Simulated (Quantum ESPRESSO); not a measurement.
# KBr (Fm-3m): thermal conductivity from displaced supercells, part 2 of 5

How well does the lattice of KBr conduct heat, and how do the transport settings change the answer?

What experiment has found for this phase:
- thermal conductivity 3.4 W/m/K near room temperature (given in “Combining the AFLOW GIBBS and Elastic Libraries to efficiently and robustly screen thermo-mechanical properties of solids”, 2017, arXiv:1611.05714)
- thermal conductivity 3.4 W/m/K near room temperature (given in “Predicting the lattice thermal conductivity of solids by solving the Boltzmann transport equation: AFLOW - AAPL an automated, accurate and efficient framework”, 2017, arXiv:1611.05481)

Quantum ESPRESSO 7.5; DFT LDA, scalar-relativistic, plane waves, GBRV ultrasoft pseudopotentials.

So far. Step 2 (A first coarse run): The start is under -2.2 GPa at this level and looks like an insulator or semiconductor on this mesh.

### Step 3. Finding the static equilibrium

The vibrations must be taken about the equilibrium of this functional, not about the starting cell, so the structure is relaxed.

relax.in

```
&CONTROL
  calculation   = 'vc-relax'
  prefix        = 'x'
  outdir        = './tmp'
  pseudo_dir    = './pseudo'
  tprnfor       = .true.
  tstress       = .true.
  forc_conv_thr = 2.0d-05
  etot_conv_thr = 1.0d-07
  nstep         = 40
/
&SYSTEM
  ibrav       = 0
  nat         = 2
  ntyp        = 2
  ecutwfc     = 40.0
  ecutrho     = 240.0
  occupations = 'fixed'
  nbnd        = 10
/
&ELECTRONS
  conv_thr         = 1.0d-11
  mixing_beta      = 0.7
  electron_maxstep = 100
/
&IONS
/
&CELL
  press_conv_thr = 0.1
/
ATOMIC_SPECIES
 K      39.0983  K.upf
 Br     79.9040  Br.upf
CELL_PARAMETERS angstrom
     0.000000000    3.300000000    3.300000000
     3.300000000    0.000000000    3.300000000
     3.300000000    3.300000000    0.000000000
ATOMIC_POSITIONS crystal
 K      0.000000000   0.000000000   0.000000000
 Br     0.500000000   0.500000000   0.500000000
K_POINTS automatic
 6 6 6 0 0 0
```

Command:

```
OMP_NUM_THREADS=1 mpirun -n 8 pw.x -nk 8 -in relax.in > relax.out
```

Output:

```text
[banner, memory and clock lines left out]
Program PWSCF v.7.5

     Message from routine setup:
     using ibrav=0 with symmetry is DISCOURAGED, use correct ibrav instead

     G-vector sticks info

     bravais-lattice index     =            0
     lattice parameter (alat)  =       8.8192  a.u.
     unit-cell volume          =     485.0298 (a.u.)^3
     number of atoms/cell      =            2
     number of atomic types    =            2
     number of electrons       =        16.00
     number of Kohn-Sham states=           10
     kinetic-energy cutoff     =      40.0000  Ry
     charge density cutoff     =     240.0000  Ry
     scf convergence threshold =      1.0E-11
     mixing beta               =       0.7000
     number of iterations used =            8  plain     mixing
     energy convergence thresh.=      1.0E-07
     force convergence thresh. =      2.0E-05
     press convergence thresh. =      1.0E-01
     Exchange-correlation=  SLA  PZ   NOGX NOGC
                           (   1   1   0   0   0   0   0)
     nstep                     =           40

     celldm(1)=   8.819172  celldm(2)=   0.000000  celldm(3)=   0.000000
     celldm(4)=   0.000000  celldm(5)=   0.000000  celldm(6)=   0.000000

     crystal axes: (cart. coord. in units of alat)
               a(1) = (   0.000000   0.707107   0.707107 )
               a(2) = (   0.707107   0.000000   0.707107 )
               a(3) = (   0.707107   0.707107   0.000000 )

     reciprocal axes: (cart. coord. in units 2 pi/alat)
               b(1) = ( -0.707107  0.707107  0.707107 )
               b(2) = (  0.707107 -0.707107  0.707107 )
               b(3) = (  0.707107  0.707107 -0.707107 )

     PseudoPot. # 1 for K  read from file:
     ./pseudo/K.upf
     Pseudo is Ultrasoft + core correction, Zval =  9.0
     Using radial grid of  841 points,  6 beta functions with:
                l(1) =   0
                l(2) =   0
                l(3) =   1
                l(4) =   1
                l(5) =   2
                l(6) =   2
     Q(r) pseudized with  6 coefficients,  rinner =    1.500   1.500   1.500
                                                       1.500   1.500

     PseudoPot. # 2 for Br read from file:
     ./pseudo/Br.upf
     Pseudo is Ultrasoft + core correction, Zval =  7.0
     Using radial grid of  879 points,  6 beta functions with:
                l(1) =   0
                l(2) =   0
                l(3) =   1
                l(4) =   1
                l(5) =   2
                l(6) =   2
     Q(r) pseudized with  8 coefficients,  rinner =    1.100   1.100   1.100
                                                       1.100   1.100

     atomic species   valence    mass     pseudopotential
     K                 9.00    39.09830     K ( 1.00)
     Br                7.00    79.90400     Br( 1.00)

     48 Sym. Ops., with inversion, found

   Cartesian axes

     site n.     atom                  positions (alat units)
         1        K      tau(   1) = (   0.0000000   0.0000000   0.0000000  )
         2        Br     tau(   2) = (   0.7071068   0.7071068   0.7071068  )

     number of k points=    16
                       cart. coord. in units 2pi/alat
        k(    1) = (   0.0000000   0.0000000   0.0000000), wk =   0.0092593
        k(    2) = (   0.1178511   0.1178511  -0.1178511), wk =   0.0740741
        k(    3) = (   0.2357023   0.2357023  -0.2357023), wk =   0.0740741
        k(    4) = (  -0.3535534  -0.3535534   0.3535534), wk =   0.0370370
        k(    5) = (   0.2357023   0.0000000  -0.0000000), wk =   0.0555556
        k(    6) = (   0.3535534   0.1178511  -0.1178511), wk =   0.2222222
        k(    7) = (  -0.2357023  -0.4714045   0.4714045), wk =   0.2222222
        k(    8) = (  -0.1178511  -0.3535534   0.3535534), wk =   0.2222222
        k(    9) = (   0.0000000  -0.2357023   0.2357023), wk =   0.1111111
        k(   10) = (   0.4714045   0.0000000  -0.0000000), wk =   0.0555556
        k(   11) = (  -0.1178511  -0.5892557   0.5892557), wk =   0.2222222
        k(   12) = (  -0.0000000  -0.4714045   0.4714045), wk =   0.1111111
        k(   13) = (  -0.7071068   0.0000000   0.0000000), wk =   0.0277778
        k(   14) = (  -0.2357023  -0.4714045   0.7071068), wk =   0.2222222
        k(   15) = (  -0.1178511  -0.3535534   0.5892557), wk =   0.2222222
        k(   16) = (  -0.7071068   0.2357023   0.0000000), wk =   0.1111111

     Dense  grid:    30467 G-vectors     FFT dimensions: (  45,  45,  45)

     Smooth grid:    16529 G-vectors     FFT dimensions: (  36,  36,  36)

     Check: negative core charge=   -0.000001

     Initial potential from superposition of free atoms

     starting charge      15.4972, renormalised to      16.0000
     Starting wfcs are   12 randomized atomic wfcs

     per-process dynamical memory:    37.4 Mb

     Self-consistent Calculation

     iteration #  1     ecut=    40.00 Ry     beta= 0.70
     Davidson diagonalization with overlap
     ethr =  1.00E-02,  avg # of iterations =  5.2

     Threshold (ethr) on eigenvalues was too large:
     Diagonalizing with lowered threshold

     Davidson diagonalization with overlap
     ethr =  5.83E-04,  avg # of iterations =  3.9

     total energy              =    -103.74700171 Ry
     estimated scf accuracy    <       0.08833508 Ry

     iteration #  2     ecut=    40.00 Ry     beta= 0.70
     Davidson diagonalization with overlap
     ethr =  5.52E-04,  avg # of iterations =  2.5

     total energy              =    -103.77443603 Ry
     estimated scf accuracy    <       0.00920458 Ry

     iteration #  3     ecut=    40.00 Ry     beta= 0.70
     Davidson diagonalization with overlap
     ethr =  5.75E-05,  avg # of iterations =  7.6

     total energy              =    -103.77711109 Ry
     estimated scf accuracy    <       0.00052559 Ry

     iteration #  4     ecut=    40.00 Ry     beta= 0.70
     Davidson diagonalization with overlap
     ethr =  3.28E-06,  avg # of iterations =  8.4

     total energy              =    -103.77741042 Ry
     estimated scf accuracy    <       0.00012127 Ry

     iteration #  5     ecut=    40.00 Ry     beta= 0.70
     Davidson diagonalization with overlap
     ethr =  7.58E-07,  avg # of iterations =  2.2

     total energy              =    -103.77743262 Ry
     estimated scf accuracy    <       0.00000334 Ry

     iteration #  6     ecut=    40.00 Ry     beta= 0.70
     Davidson diagonalization with overlap
     ethr =  2.09E-08,  avg # of iterations =  6.1

     total energy              =    -103.77743747 Ry
     estimated scf accuracy    <       0.00000566 Ry

     iteration #  7     ecut=    40.00 Ry     beta= 0.70
[...]
b(1) = ( -0.736124  0.736124  0.736124 )
               b(2) = (  0.736124 -0.736124  0.736124 )
               b(3) = (  0.736124  0.736124 -0.736124 )

     PseudoPot. # 1 for K  read from file:
     ./pseudo/K.upf
     Pseudo is Ultrasoft + core correction, Zval =  9.0
     Using radial grid of  841 points,  6 beta functions with:
                l(1) =   0
                l(2) =   0
                l(3) =   1
                l(4) =   1
                l(5) =   2
                l(6) =   2
     Q(r) pseudized with  6 coefficients,  rinner =    1.500   1.500   1.500
[...]
PseudoPot. # 2 for Br read from file:
     ./pseudo/Br.upf
     Pseudo is Ultrasoft + core correction, Zval =  7.0
     Using radial grid of  879 points,  6 beta functions with:
                l(1) =   0
                l(2) =   0
                l(3) =   1
                l(4) =   1
                l(5) =   2
                l(6) =   2
     Q(r) pseudized with  8 coefficients,  rinner =    1.100   1.100   1.100
[...]
atomic species   valence    mass     pseudopotential
     K                 9.00    39.09830     K ( 1.00)
     Br                7.00    79.90400     Br( 1.00)

     48 Sym. Ops., with inversion, found

   Cartesian axes

     site n.     atom                  positions (alat units)
         1        K      tau(   1) = (  -0.0000000   0.0000000   0.0000000  )
         2        Br     tau(   2) = (   0.6792331   0.6792331   0.6792331  )

     number of k points=    16
                       cart. coord. in units 2pi/alat
[...]
k(    9) = (   0.0000000  -0.2453748   0.2453748), wk =   0.1111111
        k(   10) = (   0.4907495   0.0000000  -0.0000000), wk =   0.0555556
        k(   11) = (  -0.1226874  -0.6134369   0.6134369), wk =   0.2222222
        k(   12) = (  -0.0000000  -0.4907495   0.4907495), wk =   0.1111111
        k(   13) = (  -0.7361243  -0.0000000   0.0000000), wk =   0.0277778
        k(   14) = (  -0.2453748  -0.4907495   0.7361243), wk =   0.2222222
        k(   15) = (  -0.1226874  -0.3680621   0.6134369), wk =   0.2222222
        k(   16) = (  -0.7361243   0.2453748   0.0000000), wk =   0.1111111

     Dense  grid:    26933 G-vectors     FFT dimensions: (  45,  45,  45)

     Smooth grid:    14649 G-vectors     FFT dimensions: (  36,  36,  36)

     Check: negative core charge=   -0.000001

     Initial potential from superposition of free atoms

     starting charge      15.4972, renormalised to      16.0000
     Starting wfcs are   12 randomized atomic wfcs

     per-process dynamical memory:    37.2 Mb

     Self-consistent Calculation

[...]
c_bands:  1 eigenvalues not converged
     c_bands:  1 eigenvalues not converged
[...]
total energy              =    -103.78046106 Ry
[...]
iteration # 16     ecut=    40.00 Ry     beta= 0.70
     Davidson diagonalization with overlap
     ethr =  1.14E-12,  avg # of iterations =  2.1

     total energy              =    -103.78046106 Ry
     estimated scf accuracy    <          2.7E-11 Ry

     iteration # 17     ecut=    40.00 Ry     beta= 0.70
     Davidson diagonalization with overlap
     ethr =  1.71E-13,  avg # of iterations =  4.9

     total energy              =    -103.78046106 Ry
     estimated scf accuracy    <          3.8E-12 Ry

     iteration # 18     ecut=    40.00 Ry     beta= 0.70
     Davidson diagonalization with overlap
     ethr =  1.00E-13,  avg # of iterations =  1.6

     total energy              =    -103.78046106 Ry
     estimated scf accuracy    <          5.5E-12 Ry

     iteration # 19     ecut=    40.00 Ry     beta= 0.70
     Davidson diagonalization with overlap
     ethr =  1.00E-13,  avg # of iterations =  1.0

     total energy              =    -103.78046106 Ry
     estimated scf accuracy    <          4.0E-12 Ry

     iteration # 20     ecut=    40.00 Ry     beta= 0.70
     Davidson diagonalization with overlap
     ethr =  1.00E-13,  avg # of iterations =  1.0

     total energy              =    -103.78046106 Ry
     estimated scf accuracy    <          4.2E-12 Ry

     iteration # 21     ecut=    40.00 Ry     beta= 0.70
     Davidson diagonalization with overlap
     ethr =  1.00E-13,  avg # of iterations =  1.0

     total energy              =    -103.78046106 Ry
     estimated scf accuracy    <          3.4E-12 Ry

     iteration # 22     ecut=    40.00 Ry     beta= 0.70
     Davidson diagonalization with overlap
     ethr =  1.00E-13,  avg # of iterations =  1.0

     total energy              =    -103.78046106 Ry
     estimated scf accuracy    <          3.1E-13 Ry

     iteration # 23     ecut=    40.00 Ry     beta= 0.70
     Davidson diagonalization with overlap
     ethr =  1.00E-13,  avg # of iterations =  1.0

     End of self-consistent calculation

          k = 0.0000 0.0000 0.0000 (  1837 PWs)   bands (ev):

[...]
k = 0.1227 0.1227-0.1227 (  1868 PWs)   bands (ev):

[...]
k = 0.2454 0.2454-0.2454 (  1853 PWs)   bands (ev):

[...]
k =-0.3681-0.3681 0.3681 (  1850 PWs)   bands (ev):

[...]
k = 0.2454 0.0000-0.0000 (  1840 PWs)   bands (ev):

[...]
k = 0.3681 0.1227-0.1227 (  1843 PWs)   bands (ev):

[...]
k =-0.2454-0.4907 0.4907 (  1831 PWs)   bands (ev):

[...]
k =-0.1227-0.3681 0.3681 (  1837 PWs)   bands (ev):

[...]
k = 0.0000-0.2454 0.2454 (  1841 PWs)   bands (ev):

   -25.5277 -10.9298  -9.2460  -9.2114  -9.0472   0.7827   1.3952   1.4508
     7.6875   8.7180

          k = 0.4907 0.0000-0.0000 (  1832 PWs)   bands (ev):

   -25.5230 -10.8203  -9.2599  -9.2599  -9.1918   0.6616   1.4248   1.4248
     7.4304   8.3564

          k =-0.1227-0.6134 0.6134 (  1839 PWs)   bands (ev):

   -25.5202 -10.7932  -9.3210  -9.2626  -9.1861   0.7058   1.1622   1.3289
     7.5997   9.3223

          k =-0.0000-0.4907 0.4907 (  1842 PWs)   bands (ev):

   -25.5200 -10.8700  -9.3279  -9.2433  -9.0721   0.6768   0.9507   1.2413
     8.4807   9.7345

          k =-0.7361-0.0000 0.0000 (  1804 PWs)   bands (ev):

   -25.5193 -10.6936  -9.3748  -9.2756  -9.2756   0.7228   1.3620   1.3620
     7.0917   9.0134

          k =-0.2454-0.4907 0.7361 (  1835 PWs)   bands (ev):

   -25.5220 -10.8872  -9.2825  -9.2507  -9.0723   0.5948   1.2350   1.2394
     8.2437   8.8989

          k =-0.1227-0.3681 0.6134 (  1828 PWs)   bands (ev):

   -25.5200 -10.8700  -9.2998  -9.2777  -9.0649   0.6490   1.0390   1.1794
     8.7781   9.1561

          k =-0.7361 0.2454 0.0000 (  1824 PWs)   bands (ev):

   -25.5192 -10.7807  -9.3500  -9.3008  -9.1406   0.8413   1.0781   1.1516
     7.9701   9.8041

     highest occupied, lowest unoccupied level (ev):     1.7009    6.0642

!    total energy              =    -103.78046106 Ry
     estimated scf accuracy    <          2.3E-14 Ry

     The total energy is the sum of the following terms:
     one-electron contribution =     -25.79387697 Ry
     hartree contribution      =      18.04777781 Ry
     xc contribution           =     -34.82360171 Ry
     ewald contribution        =     -61.21076019 Ry

     convergence has been achieved in  23 iterations

     Forces acting on atoms (cartesian axes, Ry/au):

     atom    1 type  1   force =    -0.00000000    0.00000000    0.00000000
     atom    2 type  2   force =     0.00000000    0.00000000   -0.00000000

     Total force =     0.000000     Total SCF correction =     0.000000

     Computing stress (Cartesian axis) and pressure

          total   stress  (Ry/bohr**3)                   (kbar)     P=       -3.54
  -0.00002406   0.00000000   0.00000000           -3.54        0.00        0.00
   0.00000000  -0.00002406   0.00000000            0.00       -3.54        0.00
   0.00000000   0.00000000  -0.00002406            0.00        0.00       -3.54

     XML data file, charge density, pseudopotentials, collected wavefunctions
```

The job ended after 18 s (8 MPI ranks of Arm Neoverse V1, shared host; 2.5 min of CPU time).

Relaxation path:

```tsv
step	energy less that of the first step (eV)	largest force (eV/Å)	volume (Å³)
1	0.0000	0.0000	71.87
2	-0.0111	0.0000	71.05
3	-0.0258	0.0000	69.84
4	-0.0437	0.0000	68.03
5	-0.0601	0.0000	65.39
6	-0.0631	0.0000	63.52
7	-0.0632	0.0000	63.71
8	-0.0632	0.0000	63.70
9	-0.0411	0.0000	63.70
```

```tsv
conventional cell, symmetrised	before	after	change
a (Å)	6.600	6.340	-3.9 %
b (Å)	6.600	6.340	-3.9 %
c (Å)	6.600	6.340	-3.9 %
volume (Å³/atom)	35.94	31.85	-11.4 %
```

Final coordinates:

```
CELL_PARAMETERS angstrom
0.00000 3.16992 3.16992
3.16992 0.00000 3.16992
3.16992 3.16992 0.00000
ATOMIC_POSITIONS crystal
K 0.00000 0.00000 0.00000
Br 0.50000 0.50000 0.50000
```

This step gave:

| Quantity | Value |
| --- | --- |
| volume per atom | 31.85 Å³ |
| pressure | -0.3540 GPa |
| gap on the k-mesh | 4.363 eV |

After the last step pw.x solved the final cell once more on a basis chosen for it, which moves the energy without moving the atoms.

(Part 2 of 5 ends here.)

[Logs are printed without paths, hosts, clocks, repeated set-up lines and the standing remarks that a program may print on its own settings, such as how far it seeks lower states.]

[Hosts, paths, dates, database ids (printed as entryN), source tags and the programs' standing remarks are cut or masked in the printed files.]

[A step with changed settings may run another functional than the one named; its input shows which.]

[Pressures of single members of a volume series are the stress at the run's cutoff; with an incomplete basis they can lie off −dE/dV of the same runs, and they are not shown converged.]
